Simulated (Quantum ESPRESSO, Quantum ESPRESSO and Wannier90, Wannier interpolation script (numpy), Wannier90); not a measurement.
**FePt: Hall response under strain**

Aim: follow the Hall conductivities of FePt as the cell is strained.

Main program and level: Quantum ESPRESSO and Wannier90; PBE, plane waves, spinors with spin–orbit coupling; Wannier interpolation.

Most raw output is cut from this account.

### Step 1. The starting structure

It takes space group P4/mmm (No. 123, tetragonal). The conventional cell has a = 2.724 Å, b = 2.724 Å, c = 3.720 Å, α = 90.00°, β = 90.00°, γ = 90.00°. Nearest to Fe lie 8 Pt at 2.68 Å and 4 Fe at 2.72 Å. Nearest to Pt lie 8 Fe at 2.68 Å and 4 Pt at 2.72 Å. Farther neighbours are not listed.

As a file:

```cif
data_structure
_symmetry_space_group_name_H-M 'P4/mmm'
_symmetry_Int_Tables_number 123
_cell_length_a 2.7235
_cell_length_b 2.7235
_cell_length_c 3.7200
_cell_angle_alpha 90.000
_cell_angle_beta 90.000
_cell_angle_gamma 90.000
_cell_volume 27.59
loop_
_atom_site_label
_atom_site_type_symbol
_atom_site_symmetry_multiplicity
_atom_site_Wyckoff_symbol
_atom_site_fract_x
_atom_site_fract_y
_atom_site_fract_z
_atom_site_occupancy
Fe1 Fe 1 a 0.00000 0.00000 0.00000 1
Pt1 Pt 1 d 0.50000 0.50000 0.50000 1
```

The cell is taken from the Crystallography Open Database. 

### Step 2. The state with spin–orbit coupling, Quantum ESPRESSO

Without spin–orbit coupling the anomalous Hall conductivity of a collinear magnet vanishes, so the run uses two-component states. It also sets the energy scale for the windows of the Wannier step. With the coupling on, the direction of the moments lowers the symmetry and decides which components may be finite.

Starting order: parallel moments, majority spin along (0.00, 0.00, 1.00).

scf.in

```
&control
  calculation = 'scf', prefix = 'w', outdir = './tmp', pseudo_dir = './pseudo'
/
&system
  ibrav = 0, nat = 2, ntyp = 2
  ecutwfc = 77
  occupations = 'smearing', smearing = 'fd', degauss = 0.003675
  nbnd = 55
  noncolin = .true., lspinorb = .true.
  starting_magnetization(1) = 0.262, angle1(1) = 0.0000, angle2(1) = 0.0000
/
&electrons
  conv_thr = 1e-09, mixing_beta = 0.4, mixing_mode = 'plain', electron_maxstep = 100
/
CELL_PARAMETERS angstrom
 2.72350000 0.00000000 0.00000000
 0.00000000 2.72350000 0.00000000
 0.00000000 0.00000000 3.72000000
ATOMIC_SPECIES
 Fe 1.0 Fe.upf
 Pt 1.0 Pt.upf
ATOMIC_POSITIONS crystal
 Fe 0.00000000 0.00000000 0.00000000
 Pt 0.50000000 0.50000000 0.50000000
K_POINTS automatic
 8 8 6 0 0 0
```

On the command line:

```bash
$ OMP_NUM_THREADS=1 mpirun -n 4 pw.x -nk 4 -in scf.in > scf.out
```

It took 1.7 min on 4 MPI ranks of Intel Xeon at 2.70GHz, shared host.

Read from the output:

```
Fermi energy           : 20.69 eV
magnetization          : 0, 0, 3.36 μB
absolute magnetization : 3.54 μB
```

The run ends ferromagnetic, in the typed pattern.

### Step 3. Non-self-consistent run

This interface needs every point of a uniform mesh, without symmetry, and many empty states for the outer window.

nscf.in

```
&control
  calculation = 'nscf', prefix = 'w', outdir = './tmp', pseudo_dir = './pseudo', verbosity = 'low'
/
&system
  ibrav = 0, nat = 2, ntyp = 2
  ecutwfc = 77
  occupations = 'smearing', smearing = 'fd', degauss = 0.003675
  nbnd = 90
  noncolin = .true., lspinorb = .true.
  starting_magnetization(1) = 0.262, angle1(1) = 0.0000, angle2(1) = 0.0000
  nosym = .true., noinv = .true.
/
&electrons
  conv_thr = 1e-09, mixing_beta = 0.4, mixing_mode = 'plain', electron_maxstep = 100, diago_full_acc = .true.
/
CELL_PARAMETERS angstrom
 2.72350000 0.00000000 0.00000000
 0.00000000 2.72350000 0.00000000
 0.00000000 0.00000000 3.72000000
ATOMIC_SPECIES
 Fe 1.0 Fe.upf
 Pt 1.0 Pt.upf
ATOMIC_POSITIONS crystal
 Fe 0.00000000 0.00000000 0.00000000
 Pt 0.50000000 0.50000000 0.50000000
K_POINTS crystal
100
 0.0000000000 0.0000000000 0.0000000000 0.01000000
 0.0000000000 0.0000000000 0.2500000000 0.01000000
 0.0000000000 0.0000000000 0.5000000000 0.01000000
 ... (the rest of the uniform mesh)
```

On the command line:

```bash
$ OMP_NUM_THREADS=1 mpirun -n 4 pw.x -nk 4 -in nscf.in > nscf.out
```

The job ended after 2.7 min (4 MPI ranks).

### Step 4. Overlaps, projections and spin matrices

Overlaps between neighbouring points give spreads and the position operator; the spin matrices serve the spin current.

pw2wan.in

```
&inputpp
  outdir = './tmp', prefix = 'w', seedname = 'w'
  write_mmn = .true., write_amn = .true., write_spn = .true., spn_formatted = .true.
/
```

On the command line:

```bash
$ OMP_NUM_THREADS=1 mpirun -n 4 pw2wannier90.x -in pw2wan.in > pw2wannier90.out
```

The job ended after 28 s (4 MPI ranks; 1.8 min of CPU time).

### Step 5. Wannier90

The subspace is chosen for smoothness across the zone with the frozen states kept; with no localisation steps the functions are the projections of the trial orbitals on that subspace.

w.win

```
num_wann = 36
num_bands = 74
exclude_bands = 1-16
dis_win_max = 65.37
dis_froz_max = 23.69
dis_num_iter = 100
dis_conv_tol = 1e-7
dis_mix_ratio = 0.8
num_iter = 0
conv_tol = 1e-6
conv_window = 4
num_print_cycles = 50
guiding_centres = true
spinors = true
spn_formatted = true
write_u_matrices = true
begin projections
f=0.000000,0.000000,0.000000:s;p;d
f=0.500000,0.500000,0.500000:s;p;d
end projections
begin unit_cell_cart
ang
 2.72350000 0.00000000 0.00000000
 0.00000000 2.72350000 0.00000000
 0.00000000 0.00000000 3.72000000
end unit_cell_cart
begin atoms_frac
Fe 0.00000000 0.00000000 0.00000000
Pt 0.50000000 0.50000000 0.50000000
end atoms_frac
mp_grid = 5 5 4
begin kpoints
 0.0000000000 0.0000000000 0.0000000000
 0.0000000000 0.0000000000 0.2500000000
 0.0000000000 0.0000000000 0.5000000000
 ... (the rest of the uniform mesh)
end kpoints
```

On the command line:

```bash
$ OMP_NUM_THREADS=1 mpirun -n 4 wannier90.x w > wannier90.out
```

Read from the output:

- gauge-invariant spread: 24.16 Å²
- diagonal spread: 4.97e-4 Å²
- off-diagonal spread: 18.69 Å²
- total spread: 42.85 Å²

Interpolated by postw90 (geninterp) along a path through the zone, the model misses the run's bands near the Fermi energy by 18 meV r.m.s. (131 meV at most).

### Step 6. Interpolation on dense meshes

Now the model is summed over the zone. Several meshes show the convergence; the finer ones use the symmetry of the state to skip equivalent points.

A script takes Wannier90's subspace and gauge as they are, with no iterations of its own, and reads the exact spin matrices. Pairs of states closer than 0.02 eV are damped in the spin and orbital sums (the key broadening serves the optics alone). Meshes are rounded to multiples of the Wannier mesh, and the results are averaged over the point group, which imposes its zeros and equalities. The key l_leaves_out drops the listed p shells from the orbital operator. Vectors are given as (σ_yz, σ_zx, σ_xy). The axis is that of the majority spin, which the programs print as a positive magnetization (up less down electrons); the magnetic moment of electrons points against their spin, so papers that count along it give the other sign.

berry.in

```
seed = w
model = wannier90
reduce_mesh = true
fermi_energy = 20.68950
temperature = 300
threads = 4
electrons = 18
moments = -0.000 -0.000 3.030  0.000 0.000 0.396
meshes = 30 30 24  60 60 48  90 90 72
outer_window = 10.87 65.37
frozen_window = 10.87 23.69
l_leaves_out = 2 5  # p shells of the metals
broadening = 0.2
plane = -0.5 -0.5 -0.0  1 0 0  0 1 0
plane_points = 61
node_window = 0.2
node_mesh = 14
```

On the command line:

```bash
$ python berry.py berry.in
```

Wall time 2.4 min (4 threads); peak memory 0.45 GiB; 8.7 min of CPU time.

Counting electrons on the dense mesh moves the Fermi energy by +65 meV from the typed one; the mesh and smearing of the self-consistent run and the miss of the model all enter. All sums of the script use the moved value.

The model follows the run's bands within 1.5 eV of the Fermi energy to 18 meV r.m.s. and 131 meV at worst, inside the 50 and 400 meV that were set as limits.

On the meshes from coarse to fine the Hall conductivity along the spin axis at 300 K reads -836, -803 and -842 S/cm. The last step changes it by about 5 %.

On the meshes from coarse to fine the spin Hall component z:xy at 300 K reads 356, 342 and 343 (hbar/e) S/cm. The last step changes it by under 1 %, so at the Fermi energy the sum has settled for this model.

T = 300 K, mesh [90, 90, 72]. The anomalous Hall conductivity, xy by shift of the Fermi energy, zero at the neutral filling:

```csv
shift of the Fermi energy (eV),"anomalous Hall conductivity, xy (S/cm)"
-1.50,-1316
-1.35,-1511
-1.20,-1440
-1.05,-1529
-0.95,-1481
-0.80,-2021
-0.65,-2112
-0.50,-1612
-0.35,-1164
-0.20,-1018
-0.05,-883
0.00,-842
0.05,-789
0.20,-664
0.35,-480
0.50,212
0.65,-73.1
0.80,-70.8
0.95,-66.4
1.05,586
1.20,1075
1.35,1105
1.50,818
```

T = 300 K, mesh [90, 90, 72]. Spin Hall conductivity, z:xy against shift of the Fermi energy, zero at the neutral filling:

```csv
shift of the Fermi energy (eV),"spin Hall conductivity, z:xy ((hbar/e) S/cm)"
-1.50,491
-1.35,971
-1.20,733
-1.05,535
-0.95,458
-0.80,473
-0.65,861
-0.50,888
-0.35,568
-0.20,428
-0.05,355
0.00,343
0.05,334
0.20,326
0.35,336
0.50,388
0.65,398
0.80,443
0.95,577
1.05,630
1.20,643
1.35,694
1.50,690
```

### Step 7. Self-consistent run, Quantum ESPRESSO

The cell is changed (axial strain +0.040, counted from the unstrained cell), and the chain is run anew.

Starting order: parallel moments, majority spin along (0.00, 0.00, 1.00).

The cell differs from the one that the last finished run ended in (a 2.724 → 2.671 Å, b 2.724 → 2.671 Å, c 3.720 → 3.869 Å).

scf.in, as its differences from that of step 2:

```diff
@@ -15,5 +15,5 @@
 CELL_PARAMETERS angstrom
- 2.72350000 0.00000000 0.00000000
- 0.00000000 2.72350000 0.00000000
- 0.00000000 0.00000000 3.72000000
+ 2.67061147 0.00000000 0.00000000
+ 0.00000000 2.67061147 0.00000000
+ 0.00000000 0.00000000 3.86880000
 ATOMIC_SPECIES
```

On the command line:

```bash
$ OMP_NUM_THREADS=1 mpirun -n 4 pw.x -nk 4 -in scf.in > scf.out
```

Run time: 71 s. Hardware: 4 MPI ranks; 4.6 min of CPU time.

Numbers from this step:

| Quantity | Value |
| --- | --- |
| Fermi energy | 20.67 eV |
| magnetization | 0, 0, 3.29 μB |
| absolute magnetization | 3.48 μB |

The run ends ferromagnetic, in the typed pattern.

### Step 8. Wannier90

Wannier90 is run for this member, with no localisation steps.

w.win, as its differences from that of step 5:

```diff
@@ -3,4 +3,4 @@
 exclude_bands = 1-16
-dis_win_max = 65.37
-dis_froz_max = 23.69
+dis_win_max = 63.52
+dis_froz_max = 23.67
 dis_num_iter = 100
@@ -22,5 +22,5 @@
 ang
- 2.72350000 0.00000000 0.00000000
- 0.00000000 2.72350000 0.00000000
- 0.00000000 0.00000000 3.72000000
+ 2.67061147 0.00000000 0.00000000
+ 0.00000000 2.67061147 0.00000000
+ 0.00000000 0.00000000 3.86880000
 end unit_cell_cart
```

On the command line:

```bash
$ OMP_NUM_THREADS=1 mpirun -n 4 wannier90.x w > wannier90.out
```

Numbers from this step:

```yaml
gauge_invariant_spread: 24.89 Å²
diagonal_spread: 0.001198 Å²
off_diagonal_spread: 19.37 Å²
total_spread: 44.26 Å²
```

Interpolated by postw90 (geninterp) along a path through the zone, the model misses the run's bands near the Fermi energy by 17 meV r.m.s. (135 meV at most).

### Step 9. Sums over the zone

The same sums are made on Wannier90's model.

berry.in

```
seed = w
model = wannier90
reduce_mesh = true
fermi_energy = 20.66931
temperature = 300
threads = 4
electrons = 18
moments = 0.000 0.000 3.009  -0.000 0.000 0.352
meshes = 30 30 24  60 60 48  90 90 72
outer_window = 10.86 63.52
frozen_window = 10.86 23.67
l_leaves_out = 2 5  # p shells of the metals
broadening = 0.2
plane = -0.5 -0.5 -0.0  1 0 0  0 1 0
plane_points = 61
node_window = 0.2
node_mesh = 14
```

On the command line:

```bash
$ python berry.py berry.in
```

Run time: 2.3 min. Hardware: 4 threads; peak memory 0.45 GiB.

Counting electrons on the dense mesh moves the Fermi energy by +39 meV from the typed one; the mesh and smearing of the self-consistent run and the miss of the model all enter. All sums of the script use the moved value.

The model follows the run's bands within 1.5 eV of the Fermi energy to 17 meV r.m.s. and 135 meV at worst, inside the 50 and 400 meV that were set as limits.

On the meshes from coarse to fine the Hall conductivity along the spin axis at 300 K reads -880, -903 and -913 S/cm. The last step changes it by about 1 %, so at the Fermi energy the sum has settled for this model.

On the meshes from coarse to fine the spin Hall component z:xy at 300 K reads 333, 366 and 361 (hbar/e) S/cm. The last step changes it by about 1 %, so at the Fermi energy the sum has settled for this model.

### Step 10. The other members

The remaining members follow the same steps, on meshes that follow the cell. Their meshes and the values on the three meshes of the zone sum are listed; a run whose values don't stand shows the reason.

```csv
run,SCF mesh,Wannier mesh,finest sum,net moment (μB),"Hall value where the run is magnetic, else spin Hall, on the three meshes"
axial strain -0.040,8×8×6,5×5×4,90×90×72,3.40,"-914, -972, -957"
volume strain +0.060,8×8×6,5×5×4,90×90×72,3.41,"-818, -799, -783"
volume strain -0.030,8×8×6,5×5×4,90×90×72,3.31,"-913, -876, -837"
```

### Step 11. The runs together

```csv
run,Hall conductivity along the spin axis (S/cm),spin Hall conductivity ((hbar/e) S/cm),"miss along the path near the Fermi energy, r.m.s. (eV)"
unstrained,-842,343,0.0183
axial strain +0.040,-913,361,0.017
axial strain -0.040,-957,360,0.0178
volume strain +0.060,-783,312,0.0173
volume strain -0.030,-837,366,0.0189
```

The runs together. Anomalous Hall conductivity against shift of the Fermi energy, zero at the neutral filling:

```csv
shift of the Fermi energy (eV),unstrained (S/cm),axial strain +0.040 (S/cm),axial strain -0.040 (S/cm),volume strain +0.060 (S/cm),volume strain -0.030 (S/cm)
-1.50,-1316,-1302,-1184,-2146,-949
-1.40,-1399,-1735,-1367,-2212,-1177
-1.25,-1594,-2002,-1754,-1216,-1410
-1.15,-1341,-1688,-1906,-1225,-1240
-1.00,-1582,-1310,-2624,-1472,-1789
-0.90,-1521,-2016,-1629,-1248,-1996
-0.80,-2021,-2712,-962,-1297,-2290
-0.65,-2112,-3308,-1090,-1619,-2404
-0.55,-1962,-2285,-881,-1220,-2320
-0.40,-1260,-1377,-762,-967,-1530
-0.30,-1133,-1383,-919,-919,-1284
-0.20,-1018,-1275,-1071,-850,-1102
-0.05,-883,-978,-1048,-817,-880
0.00,-842,-913,-958,-782,-837
0.05,-789,-856,-886,-748,-801
0.20,-664,-674,-710,-628,-679
0.30,-550,-560,-517,-529,-563
0.40,-338,-486,-256,-351,-284
0.55,280,77.5,160,293,233
0.65,-73.1,116,-105,61.9,-153
0.80,-70.8,-79.3,106,-252,-71.7
0.90,-243,-152,998,-159,-202
1.00,250,-252,1383,724,65.3
1.15,1004,497,1138,1199,823
1.25,1087,931,1055,1025,1037
1.40,1033,1150,548,757,1140
1.50,818,883,307,601,957
```

### Step 12. Results

```json
{
  "Hall conductivity along the spin axis, unstrained": "-842 S/cm",
  "Hall conductivity along the spin axis, axial strain +0.040": "-913 S/cm",
  "Hall conductivity along the spin axis, axial strain -0.040": "-957 S/cm",
  "Hall conductivity along the spin axis, volume strain +0.060": "-783 S/cm",
  "Hall conductivity along the spin axis, volume strain -0.030": "-837 S/cm"
}
```

In words: The Hall conductivity along the spin axis spans 18 % of its largest size. Atoms moved with the cell and were not relaxed. The net moments of the self-consistent runs, an atom, are 1.68 μB (unstrained), 1.65 μB (axial strain +0.040), 1.70 μB (axial strain -0.040), 1.71 μB (volume strain +0.060) and 1.66 μB (volume strain -0.030). The last mesh step of the sums reaches 39 S/cm, and differences under that aren't resolved. Axial strain changes the main axis by the stated share at fixed volume. Only the intrinsic part is computed; wherever there are carriers, scattering adds side-jump and skew parts of either sign. The typed magnetic state was kept.

[Logs and program files are shortened in this print: banners, set-up blocks, solver, clock and traceback lines can be left out without a mark of their own.]

[Logs are printed without paths, hosts, clocks, repeated set-up lines and the standing remarks that a program may print on its own settings, such as how far it seeks lower states.]

[Hosts, paths, dates, database ids (printed as entryN), source tags and the programs' standing remarks are cut or masked in the printed files.]

[Where a cell is said to come from a database of computed structures, the database is the Materials Project.]

[Lattice constants of own cells that a recipe calls measured were typed without a cited source.]

[This study's Quantum ESPRESSO runs used version 7.5.]
